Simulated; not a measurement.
**Bands, cutoff and cost in G0W0 for WO3 (P6/mmm)**

Aim: see how the G0W0 gap of WO3 (P6/mmm) on LDA moves with empty bands and screening cutoff, and what each rung costs.

Calculated with an electronic-structure code; G0W0 on LDA, plane waves, PAW.

## 1. The structure

Symmetry: P6/mmm, No. 191, hexagonal system. Conventional cell: a = 7.298 Å, b = 7.298 Å, c = 3.899 Å, α = 90.00°, β = 90.00°, γ = 120.00°. Nearest to W lie 6 O at 1.89 to 1.95 Å. Nearest to O lie 2 W at 1.95 Å. Nearest to O lie 2 W at 1.89 Å. Farther neighbours and most contacts between anions are not listed.

The cell and positions come from the Crystallography Open Database and are kept as given unless a step says otherwise. Spin-orbit coupling is left out unless a step names it. The default PAW set here is soft_2. Its files were made with PBE.

## 2. 162 empty bands, screening to 54 eV

G0W0 replaces the xc potential by the self-energy, built once from these orbitals. Only a window of levels is corrected, while the sums run over the empty bands that the input names.

input.yaml reads:

```yaml
crystal:
  lattice:
    - [7.298, 0.0, 0.0]
    - [-3.649, 6.3202533968, 0.0]
    - [0.0, 0.0, 3.899]
  atoms:
    - { symbol: W, position: [0.5, 0.0, 0.0] }
    - { symbol: W, position: [0.5, 0.5, 0.0] }
    - { symbol: W, position: [0.0, 0.5, 0.0] }
    - { symbol: O, position: [0.5, 0.0, 0.5] }
    - { symbol: O, position: [0.5, 0.5, 0.5] }
    - { symbol: O, position: [0.0, 0.5, 0.5] }
    - { symbol: O, position: [0.212, 0.424, 0.0] }
    - { symbol: O, position: [0.788, 0.212, 0.0] }
    - { symbol: O, position: [0.576, 0.788, 0.0] }
    - { symbol: O, position: [0.788, 0.576, 0.0] }
    - { symbol: O, position: [0.212, 0.788, 0.0] }
    - { symbol: O, position: [0.424, 0.212, 0.0] }
kpoints:
  mp_grid: { grid: [3, 3, 4] }
hamiltonian:
  xc: lda
scf:
  occupations: { method: fixed }
gw:
  n_empty_bands: 162
  ecut_chi: 54
  qp_bands: [v4, c4]
  qp_kpoints: band_edges
  screening: { model: contour_deformation }
```

Started as:

```console
> dft run input.yaml --threads 3 --pin off --max-ram 92160MiB --backend cuda --events-out ev --progress --plain --runs-dir out --devices 1 --max-vram 13GiB
```

Numbers of over 12 decimals in the logs are rounded to 6 here.

The program printed:

```text
GPUs: using 1 of 1 available (devices: 1).
Engine: dft, x86_64-unknown-linux-gnu
Pseudopotentials: kind: paw
Pseudopotential: W, paw, valence charge 14, recommended cutoff 420 eV (normal), W.paw
Pseudopotential: O, paw, valence charge 6, recommended cutoff 420 eV (normal), O.paw
Functional definition: SPW92
  exchange = slater_x
  correlation = pw_c
device memory: the entry about to start is reckoned to put 3.2 GiB on a device that reports 51.7 GiB free (of which the cap on the GPU budget leaves the run 13.0 GiB)
GPU FFT provider: cuFFT
GPU libraries: cuBLAS 13.8.2, cuFFT 12.4.0, cuSOLVER 12.3.4
Crystal: 12 atoms, lattice volume = 179.842 Å³
Basis set: ecut = 420 eV, 3493 PW (Γ)
Bands: 60, of which v1, the nominal top of the filled ones, is band 48 counted from 1 (47 counted from 0)
Symmetry: 24 space group operations
Space group: P6/mmm (ITA 191), of the structure as read, at distance tolerance 5.6e-5 Å
k-points: 9 of 36
Non-local potential: W, projectors of the file, l = 0: 3, l = 1: 2, l = 2: 2, l = 3: 1
Non-local potential: O, projectors of the file, l = 0: 2, l = 1: 2, l = 2: 1
PAW form: soft (Blöchl's): semilocal exchange-correlation on the pseudo side does not see the compensation charge
PAW frozen core: W, regenerated for the run's functional, and the local potential with it (the file was generated under x = pbe(κ = 0.804, μ = 0.219515), c = pbe(β = 0.066725))
PAW frozen core: O, regenerated for the run's functional, and the local potential with it (the file was generated under x = pbe(κ = 0.804, μ = 0.219515), c = pbe(β = 0.066725))
PAW one-centre angular grid: W, 590 points (default); XC on 64 Gauss nodes
PAW one-centre angular grid: O, 110 points (default); XC on 64 Gauss nodes
Initial density: superposition of atomic densities (neutral atoms: chi_scale 0, normalization atom), corrected by the library's trained network
Initial wavefunctions: pseudopotential atomic-orbital guess
GPU buffer pool allocated for 67500 grid points (all kernels)
GPU transforms: local potential and band sums: pruned to the plane-wave sphere, on 50×50×27
Functional: x = slater, c = lda
SCF iter   1: F=—  HF=-35389.625902 eV  |F-HF|=—  |Δ(HF+E_count)|=         —  Δρ=1.92e-2  dr2=6.55e-1  ethr=1.77e-3  ⟨swp⟩=4.6  Hψ=1904  notcnv=0  defer=76
preconditioner: auto → Resta (q_TF=auto, 2.457 Å⁻¹)  ε∞=5.6  [insulator: Δε(μ)=0.172 eV  Ē_g=10.976 eV  n_scr=44 (ndim 8)  ℏωp=23.5 eV  f_vac=0.258  ε∞_Penn≈5.6  vacuum switching on, ρ_ref=8.7e-3 e/Å³]
SCF iter   2: F=—  HF=-35389.510705 eV  |F-HF|=—  |Δ(HF+E_count)|=   1.15e-1  Δρ=8.17e-3  dr2=9.84e-2  ethr=6.82e-4  ⟨swp⟩=2.0  Hψ=898  notcnv=0  defer=77
SCF iter   3: F=—  HF=-35389.490819 eV  |F-HF|=—  |Δ(HF+E_count)|=   1.99e-2  Δρ=2.22e-3  dr2=5.93e-3  ethr=1.02e-4  ⟨swp⟩=2.0  Hψ=786  notcnv=0  defer=84
SCF iter   4: F=—  HF=-35389.489520 eV  |F-HF|=—  |Δ(HF+E_count)|=   1.30e-3  Δρ=7.29e-4  dr2=9.12e-4  ethr=6.18e-6  ⟨swp⟩=2.8  Hψ=920  notcnv=0  defer=86
SCF iter   5: F=—  HF=-35389.489394 eV  |F-HF|=—  |Δ(HF+E_count)|=   1.27e-4  Δρ=2.82e-4  dr2=1.43e-4  ethr=9.50e-7  ⟨swp⟩=2.0  Hψ=774  notcnv=0  defer=59
SCF iter   6: F=—  HF=-35389.489409 eV  |F-HF|=—  |Δ(HF+E_count)|=   1.55e-5  Δρ=8.24e-5  dr2=2.25e-5  ethr=1.49e-7  ⟨swp⟩=2.0  Hψ=772  notcnv=0  defer=31
SCF iter   7: F=—  HF=-35389.489410 eV  |F-HF|=—  |Δ(HF+E_count)|=   4.54e-7  Δρ=3.96e-5  dr2=4.68e-6  ethr=2.35e-8  ⟨swp⟩=1.1  Hψ=510  notcnv=0  defer=31
SCF iter   8: F=-35389.489410 eV  HF=-35389.489410 eV  |F-HF|=1.26e-8  |Δ(HF+E_count)|=   1.48e-7  Δρ=4.53e-6  dr2=3.26e-8  ethr=1.04e-10  ⟨swp⟩=11.0  Hψ=2182  notcnv=0
SCF 1 converged in 8 iterations: F = -35389.489410 eV  dr2 = 3.26e-8
  greatest PAW one-centre occupation: 1.000 electrons in one spin orbital (limit 2), on the W atom at site 2 (counted from 0), in its partial waves of l = 0
device memory: the entry about to start is reckoned to put 4.1 GiB on a device that reports 53.9 GiB free (of which the cap on the GPU budget leaves the run 13.0 GiB)
NSCF: frozen V_eff on 9 k-points
the band table was solved once the SCF had ended and its energy, with any forces and stress, was formed, with the checks that follow a solve (2132 applications of the Hamiltonian). They found nothing against the state; the energy, forces and stress were not computed again (output.eigenvalues in the input reference)
device memory: the entry about to start is reckoned to put 4.1 GiB on a device that reports 56.1 GiB free (of which the cap on the GPU budget leaves the run 13.0 GiB)
NSCF: frozen V_eff on 9 k-points
G₀W₀ screening: q 1/9
[... further progress lines ...]
device memory: the entry about to start is reckoned to put 0.9 GiB on a device that reports 62.1 GiB free (of which the cap on the GPU budget leaves the run 13.0 GiB)
NSCF: frozen V_eff on 1 k-points
device memory: the entry about to start is reckoned to put 0.9 GiB on a device that reports 62.1 GiB free (of which the cap on the GPU budget leaves the run 13.0 GiB)
NSCF: frozen V_eff on 1 k-points
SCF converged after 8 iterations
Free energy (F): -35389.489410 eV
Harris-Foulkes:  -35389.489410 eV  (|F-HF|=1.26e-8)
Internal energy: -35389.489410 eV  (E = F + TS)
E sigma→0 (E₀):  -35389.489410 eV
Fermi energy:    4.634056 eV
--- Per-component energies (eV) ---
  E_band       = -1188.363067
  E_kinetic    = 2897.619434
  E_local      = -10065.552061  (includes V_loc(G=0)·N_el)
  E_nonlocal   = 457.154754
  E_hartree    = 3888.633762
  E_xc         = -1434.962258
  E_vxc        = -1539.081272  (∫ρ·V_xc dr)
  E_paw        = -26248.721022  (= ΣΔE_a)
  E_vpaw       = -715.792967  (= ΣTr[D̂ρ^β])
  E_aug_tail   = 0.022456  (compensation charges beyond the density's cutoff)
  E_ewald      = -4885.406227
  E_core_change = 1.721752  (= ΣΔE_core)
  E_smearing   = -0.000000  (= −TS)
  E_closure    = -0.000000  (closes the sum)
  Σ components = -35389.489410   (vs F -35389.489410, Δ=0.00e0)
--- Band table (eV; the first three rows and the last of 9) ---
  k-point 0: bands = [... 44 lower, 3.5494, 3.7067, 3.7507, 3.7507, 5.1227, 5.2414, 5.2414, 6.9968, ... 8 higher]
  k-point 1: bands = [... 44 lower, 3.3205, 3.9752, 4.0420, 4.0420, 7.0113, 7.0127, 7.0127, 7.0812, ... 8 higher]
  k-point 2: bands = [... 44 lower, 3.3301, 4.5570, 4.6341, 4.6341, 7.0254, 7.0254, 8.3539, 8.4029, ... 8 higher]
  k-point 8: bands = [... 44 lower, 3.7917, 4.3265, 4.4161, 4.4161, 7.0764, 8.5815, 8.5815, 8.5980, ... 8 higher]
--- G₀W₀: contour deformation, 8 samples at zero and on the imaginary axis and 1 off it, 36 q-points, 162 empty bands' worth ---
  eigenvalues of the whole cell's RPA ε∞ on this k-mesh (on a slab, of 1 + 4πα/V) = 8.6590, 8.6590, 15.9828; static W/v taken at q = 0 is 0.085283
  gw.qp_kpoints: band_edges: 7 of 9 stored k-points solved, in 1 pass; an edge of the gap read off the rows below is read off those points alone
    valence top: of the k-points left out ik 1 came nearest to being solved in a further pass, in band 47 (counted from 1, as in the quasiparticle table): it holds the edge there only if its correction is more favourable than any solved in that band by at least 0.592 eV; those differ by 0.084 eV
    conduction bottom: of the k-points left out ik 1 came nearest to being solved in a further pass, in band 50 (counted from 1, as in the quasiparticle table): it holds the edge there only if its correction is more favourable than any solved in that band by at least 1.879 eV; those differ by 0.095 eV
    ik  band        ε_KS         Σx   Σc(E_QP)       V_xc       Z   E_QP_lin       E_QP  E_QP is
     0    45      3.5494   -26.2911     4.7464   -21.8486  0.6962     3.8505     3.8533  root
     0    46      3.7067   -25.5067     4.9518   -20.8029  0.6730     3.9522     3.9547  root
     0    47      3.7507   -25.6592     4.9344   -20.9809  0.6765     4.0043     4.0067  root
     0    48      3.7507   -25.6592     4.9344   -20.9809  0.6765     4.0043     4.0067  root
     0    49      5.1227   -15.4874    -3.8311   -20.4688  0.7583     6.3279     6.2730  root
     0    50      5.2414   -15.5870    -3.9168   -20.6714  0.7570     6.4673     6.4090  root
     0    51      5.2414   -15.5870    -3.9168   -20.6714  0.7570     6.4673     6.4090  root
     0    52      6.9968   -17.4359    -3.7948   -22.4590  0.7336     8.3022     8.2252  root
     2    45      3.3301   -26.1422     4.9118   -21.4700  0.6913     3.5678     3.5697  root
     2    46      4.5570   -26.0535     5.0423   -21.3123  0.6840     4.8552     4.8580  root
     2    47      4.6341   -26.1789     5.0387   -21.4512  0.6840     4.9420     4.9450  root
     2    48      4.6341   -26.1789     5.0387   -21.4512  0.6840     4.9420     4.9450  root
     2    49      7.0254   -17.4455    -3.8182   -22.4949  0.7329     8.3348     8.2567  root
     2    50      7.0254   -17.4455    -3.8182   -22.4949  0.7329     8.3348     8.2567  root
     2    51      8.3539   -17.5179    -4.3569   -23.0780  0.6943     9.6515     9.5570  root
     2    52      8.4029   -17.5301    -4.4230   -23.1612  0.6938     9.7066     9.6109  root
     3    45      3.4607   -26.0360     4.7747   -21.5487  0.6898     3.7451     3.7480  root
     3    46      3.6690   -25.4837     4.9960   -20.7334  0.6764     3.9126     3.9147  root
     3    47      3.6751   -25.7727     4.9008   -21.1288  0.6852     3.9297     3.9319  root
     3    48      3.7457   -25.4479     4.9500   -20.7471  0.6731     3.9925     3.9949  root
     3    49      5.2004   -15.5564    -3.8835   -20.6012  0.7574     6.4187     6.3617  root
     3    50      6.3518   -16.7052    -3.5617   -21.4132  0.7355     7.5599     7.4982  root
     3    51      6.3856   -16.7798    -3.5352   -21.4603  0.7338     7.5925     7.5308  root
     3    52      7.2145   -17.2081    -3.7912   -22.2101  0.7286     8.5012     8.4253  root
[...]
8    45      3.7917   -25.3537     4.9653   -20.6411  0.6760     4.0422     4.0444  root
     8    46      4.3265   -25.8299     5.0236   -21.0856  0.6811     4.6032     4.6058  root
     8    47      4.4161   -25.9544     5.0200   -21.2278  0.6825     4.7069     4.7096  root
     8    48      4.4161   -25.9544     5.0200   -21.2278  0.6825     4.7069     4.7096  root
     8    49      7.0764   -16.4449    -3.9969   -21.6459  0.7348     8.3540     8.2806  root
     8    50      8.5815   -16.9779    -4.6803   -22.8567  0.6907     9.8725     9.7801  root
     8    51      8.5815   -16.9779    -4.6803   -22.8567  0.6907     9.8725     9.7801  root
     8    52      8.5980   -16.9806    -4.8536   -23.0672  0.6956     9.9289     9.8309  root
```

Run time: 18 s. Hardware: 1 × NVIDIA H100 80GB HBM3 (shared by 6 runs) with 3 threads of AMD EPYC 7R13 (Zen 3), shared host; peak memory 1.2 GiB.

Reading the cycles: dr2 is the Hartree energy of the density residual (eV), the measure of convergence; HF is the Harris–Foulkes estimate of the energy, which meets the free energy F at convergence.

Numbers from this step:

```
bands summed                                 : 210
RPA ε∞ on this mesh (eigenvalues)            : 8.659, 8.659, 15.98
plane waves in the screening matrix          : 155
q-points in the mesh                         : 36
G0W0 gap on the mesh                         : 1.328 eV
k of the valence top                         : 0, 0, -0.5
k of the conduction bottom                   : 0, 0, 0
starting gap on the mesh                     : 0.4886 eV
Z at the valence top                         : 0.6840
Z at the conduction bottom                   : 0.7583
least direct G0W0 gap on the computed points : 2.266 eV
```

The gap on the mesh goes from 0.49 eV to 1.33 eV, a correction of +0.84 eV. Between the two edge states, bare exchange in place of the xc potential would open the gap by 9.71 eV, and correlation takes back 8.87 eV.

## 3. 458 empty bands, screening to 108 eV

Another rung: the empty bands reach about as high as the screening cutoff, so the two stay in balance.

input.yaml, as its differences from that of step 2:

```diff
@@ -25,4 +25,4 @@
 gw:
-  n_empty_bands: 162
-  ecut_chi: 54
+  n_empty_bands: 458
+  ecut_chi: 108
   qp_bands: [v4, c4]
```

The program printed:

```text
GPUs: using 1 of 1 available (devices: 1).
[...]
GPU FFT provider: cuFFT
GPU libraries: cuBLAS 13.8.2, cuFFT 12.4.0, cuSOLVER 12.3.4
Crystal: 12 atoms, lattice volume = 179.842 Å³
Basis set: ecut = 420 eV, 3493 PW (Γ)
Bands: 60, of which v1, the nominal top of the filled ones, is band 48 counted from 1 (47 counted from 0)
Symmetry: 24 space group operations
[...]
k-points: 9 of 36
[...]
GPU buffer pool allocated for 67500 grid points (all kernels)
[...]
SCF iter   1: F=—  HF=-35389.625902 eV  |F-HF|=—  |Δ(HF+E_count)|=         —  Δρ=1.92e-2  dr2=6.55e-1  ethr=1.77e-3  ⟨swp⟩=4.6  Hψ=1904  notcnv=0  defer=76
[...]
SCF iter   8: F=-35389.489410 eV  HF=-35389.489410 eV  |F-HF|=1.26e-8  |Δ(HF+E_count)|=   1.48e-7  Δρ=4.53e-6  dr2=3.26e-8  ethr=1.04e-10  ⟨swp⟩=11.0  Hψ=2182  notcnv=0
SCF 1 converged in 8 iterations: F = -35389.489410 eV  dr2 = 3.26e-8
[...]
NSCF: frozen V_eff on 9 k-points
[...]
G₀W₀ screening: q 1/9
[... further progress lines ...]
[...]
SCF converged after 8 iterations
Free energy (F): -35389.489410 eV
[...]
Internal energy: -35389.489410 eV  (E = F + TS)
E sigma→0 (E₀):  -35389.489410 eV
Fermi energy:    4.634056 eV
[...]
--- Band table (eV; the first three rows and the last of 9) ---
  k-point 0: bands = [... 44 lower, 3.5494, 3.7067, 3.7507, 3.7507, 5.1227, 5.2414, 5.2414, 6.9968, ... 8 higher]
  k-point 1: bands = [... 44 lower, 3.3205, 3.9752, 4.0420, 4.0420, 7.0113, 7.0127, 7.0127, 7.0812, ... 8 higher]
  k-point 2: bands = [... 44 lower, 3.3301, 4.5570, 4.6341, 4.6341, 7.0254, 7.0254, 8.3539, 8.4029, ... 8 higher]
  k-point 8: bands = [... 44 lower, 3.7917, 4.3265, 4.4161, 4.4161, 7.0764, 8.5815, 8.5815, 8.5980, ... 8 higher]
[...]
bands read: the sum over 506 bands ends inside a degenerate multiplet in 3 slots, whose members it reads at an even weight; the widest, k=0: bands 506 to 507 (counted from 1) at 1/2 each
[...]
0    45      3.5494   -26.2911     4.4759   -21.8486  0.6890     3.5828     3.5828  root
     0    46      3.7067   -25.5067     4.7414   -20.8029  0.6648     3.7442     3.7443  root
     0    47      3.7507   -25.6592     4.7189   -20.9809  0.6686     3.7912     3.7913  root
     0    48      3.7507   -25.6592     4.7189   -20.9809  0.6686     3.7912     3.7913  root
     0    49      5.1227   -15.4874    -4.1712   -20.4688  0.7525     5.9537     5.9329  root
     0    50      5.2414   -15.5870    -4.2612   -20.6714  0.7512     6.0866     6.0646  root
     0    51      5.2414   -15.5870    -4.2612   -20.6714  0.7512     6.0866     6.0646  root
     0    52      6.9968   -17.4359    -4.1011   -22.4590  0.7264     7.9520     7.9189  root
[...]
8    49      7.0764   -16.4449    -4.3104   -21.6459  0.7279     7.9982     7.9670  root
     8    50      8.5815   -16.9779    -4.9970   -22.8567  0.6823     9.5042     9.4633  root
     8    51      8.5815   -16.9779    -4.9970   -22.8567  0.6823     9.5042     9.4633  root
     8    52      8.5980   -16.9806    -5.1622   -23.0672  0.6883     9.5678     9.5225  root
```

The job ended after 25 s (1 × NVIDIA H100 80GB HBM3 (shared by 6 runs) with 3 threads; peak memory 1.7 GiB).

This step gave:

```yaml
bands_summed: 506
rpa_eps_infinity_on_this_mesh_eigenvalues: 8.593, 8.593, 15.90
plane_waves_in_the_screening_matrix: 451
q_points_in_the_mesh: 36
g0w0_gap_on_the_mesh: 1.219 eV
k_of_the_valence_top: 0, 0, -0.5
k_of_the_conduction_bottom: 0, 0, 0
starting_gap_on_the_mesh: 0.4886 eV
z_at_the_valence_top: 0.6748
z_at_the_conduction_bottom: 0.7525
least_direct_g0w0_gap_on_the_computed_points: 2.142 eV
```

Against the run with 3×3×4 mesh, 162 empty bands, screening to 54 eV, the gap moves by −0.11 eV.

## 4. 986 empty bands, screening to 180 eV

input.yaml, as its differences from that of step 3:

```diff
@@ -25,4 +25,4 @@
 gw:
-  n_empty_bands: 458
-  ecut_chi: 108
+  n_empty_bands: 986
+  ecut_chi: 180.0
   qp_bands: [v4, c4]
```

The program printed:

```text
GPUs: using 1 of 1 available (devices: 1).
[...]
GPU FFT provider: cuFFT
GPU libraries: cuBLAS 13.8.2, cuFFT 12.4.0, cuSOLVER 12.3.4
Crystal: 12 atoms, lattice volume = 179.842 Å³
Basis set: ecut = 420 eV, 3493 PW (Γ)
Bands: 60, of which v1, the nominal top of the filled ones, is band 48 counted from 1 (47 counted from 0)
Symmetry: 24 space group operations
[...]
k-points: 9 of 36
[...]
0    52      6.9968   -17.4359    -4.3115   -22.4590  0.7224     7.7258     7.7084  root
[...]
8    49      7.0764   -16.4449    -4.5137   -21.6459  0.7243     7.7804     7.7637  root
     8    50      8.5815   -16.9779    -5.2093   -22.8567  0.6775     9.2727     9.2511  root
     8    51      8.5815   -16.9779    -5.2093   -22.8567  0.6775     9.2727     9.2511  root
     8    52      8.5980   -16.9806    -5.3774   -23.0672  0.6841     9.3317     9.3073  root
[key lines of the parts left out:]
SCF converged after 8 iterations
Free energy (F): -35389.489410 eV
Fermi energy:    4.634056 eV
```

Wall time 72 s (1 × NVIDIA H100 80GB HBM3 (shared by 6 runs) with 3 threads); peak memory 3.2 GiB; 2 min of CPU time.

This step gave:

```yaml
bands_summed: 1034
rpa_eps_infinity_on_this_mesh_eigenvalues: 8.556, 8.556, 15.86
plane_waves_in_the_screening_matrix: 975
g0w0_gap_on_the_mesh: 1.274 eV
k_of_the_valence_top: 0, 0, -0.5
k_of_the_conduction_bottom: 0, 0, 0
starting_gap_on_the_mesh: 0.4886 eV
least_direct_g0w0_gap_on_the_computed_points: 2.184 eV
```

Against the run with 3×3×4 mesh, 458 empty bands, screening to 108 eV, the gap moves by +0.05 eV.

[end of part 1 of 2]

[Paths, hosts, dates, memory and timing lines, banners, echoed tables and standing remarks are left out of the program output.]

[Logs are printed without paths, hosts, clocks, repeated set-up lines and the standing remarks that a program may print on its own settings, such as how far it seeks lower states.]

[Runs of the session that timed out or met a known fault of the program may be left out.]

[Cells called generated may have been cut or substituted from an entry of the Crystallography Open Database or the Materials Project.]

[Hosts, paths, dates, database ids (printed as entryN), source tags and the programs' standing remarks are cut or masked in the printed files.]
